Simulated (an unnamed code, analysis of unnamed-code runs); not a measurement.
Computed results, one entry a study.

## Core levels around In_Al in AlN (P6_3mc)

The cell holds 72 atoms: 35 Al, 36 N and 1 In. Its edges and angles: a = 9.389 Å, b = 9.389 Å, c = 10.035 Å, α = 90.0°, β = 90.0°, γ = 120.0°. It derives from AlN (space group P6_3mc). Nearest the centre at fractional (0.444, 0.556, 0.500): In34 at 0.03 Å, N43 at 2.11 Å, N35 at 2.11 Å, N11 at 2.11 Å, N40 at 2.19 Å, N36 at 3.10 Å, Al66 at 3.15 Å, Al42 at 3.15 Å.

```yaml
method: plane-wave PAW DFT, PBE; single point of a charged defect supercell with a full core hole on one atom; PAW set soft_1 (and 1 further level or step)
program: the unnamed code and analysis of the unnamed code runs 0.2.0
settings_of_one_run: cutoff 420 eV, 1×1×1 k-mesh, smearing width 0.01 eV, host energy dense -462.13 eV/atom, host miss at planned k 0.0460777 eV/atom, planned k 1x1x1 Gamma-centred, hole atom 65, distance 3.15 Å, PAW set soft 1, cell from the host's, relaxed in a run of its own
cost: 7 runs, 73 s in all on 4 threads of Arm Neoverse V2, shared host (the runs of this entry)
notes: The run is spin-polarised, with a total moment of 1.00 μB a cell (absolute 1.09). One k-point samples the zone, so gaps and level spacings can miss the band edges. What this leaves open: sampling at the zone centre alone can move energies of charged and open-shell states by tenths of an eV or more in cells of this size; PBE makes the gap too small and tends to spread out bound carriers; spin–orbit coupling, which can matter with heavy atoms, is left out.
shift_of_n_1s_on_n43_2p1_a_from_the_centre: -0.52 eV
shift_of_n_1s_on_n40_2p2_a_from_the_centre: -0.42 eV
shift_of_al_2p_on_al66_3p1_a_from_the_centre: -0.20 eV
shift_of_n_1s_on_n36_3p1_a_from_the_centre: -0.00 eV
```

The largest shift is -0.52 eV, on N43: a lower binding energy, as for an atom that has gained charge or whose hole is screened by the defect's electrons. Total-energy differences hold the final-state screening. The far atom is only some ångströms off, so it stands for the bulk roughly; holes see their images.

[Logs are printed without paths, hosts, clocks, repeated set-up lines and the standing remarks that a program may print on its own settings, such as how far it seeks lower states.]

[Hosts, paths, dates, database ids (printed as entryN), source tags and the programs' standing remarks are cut or masked in the printed files.]
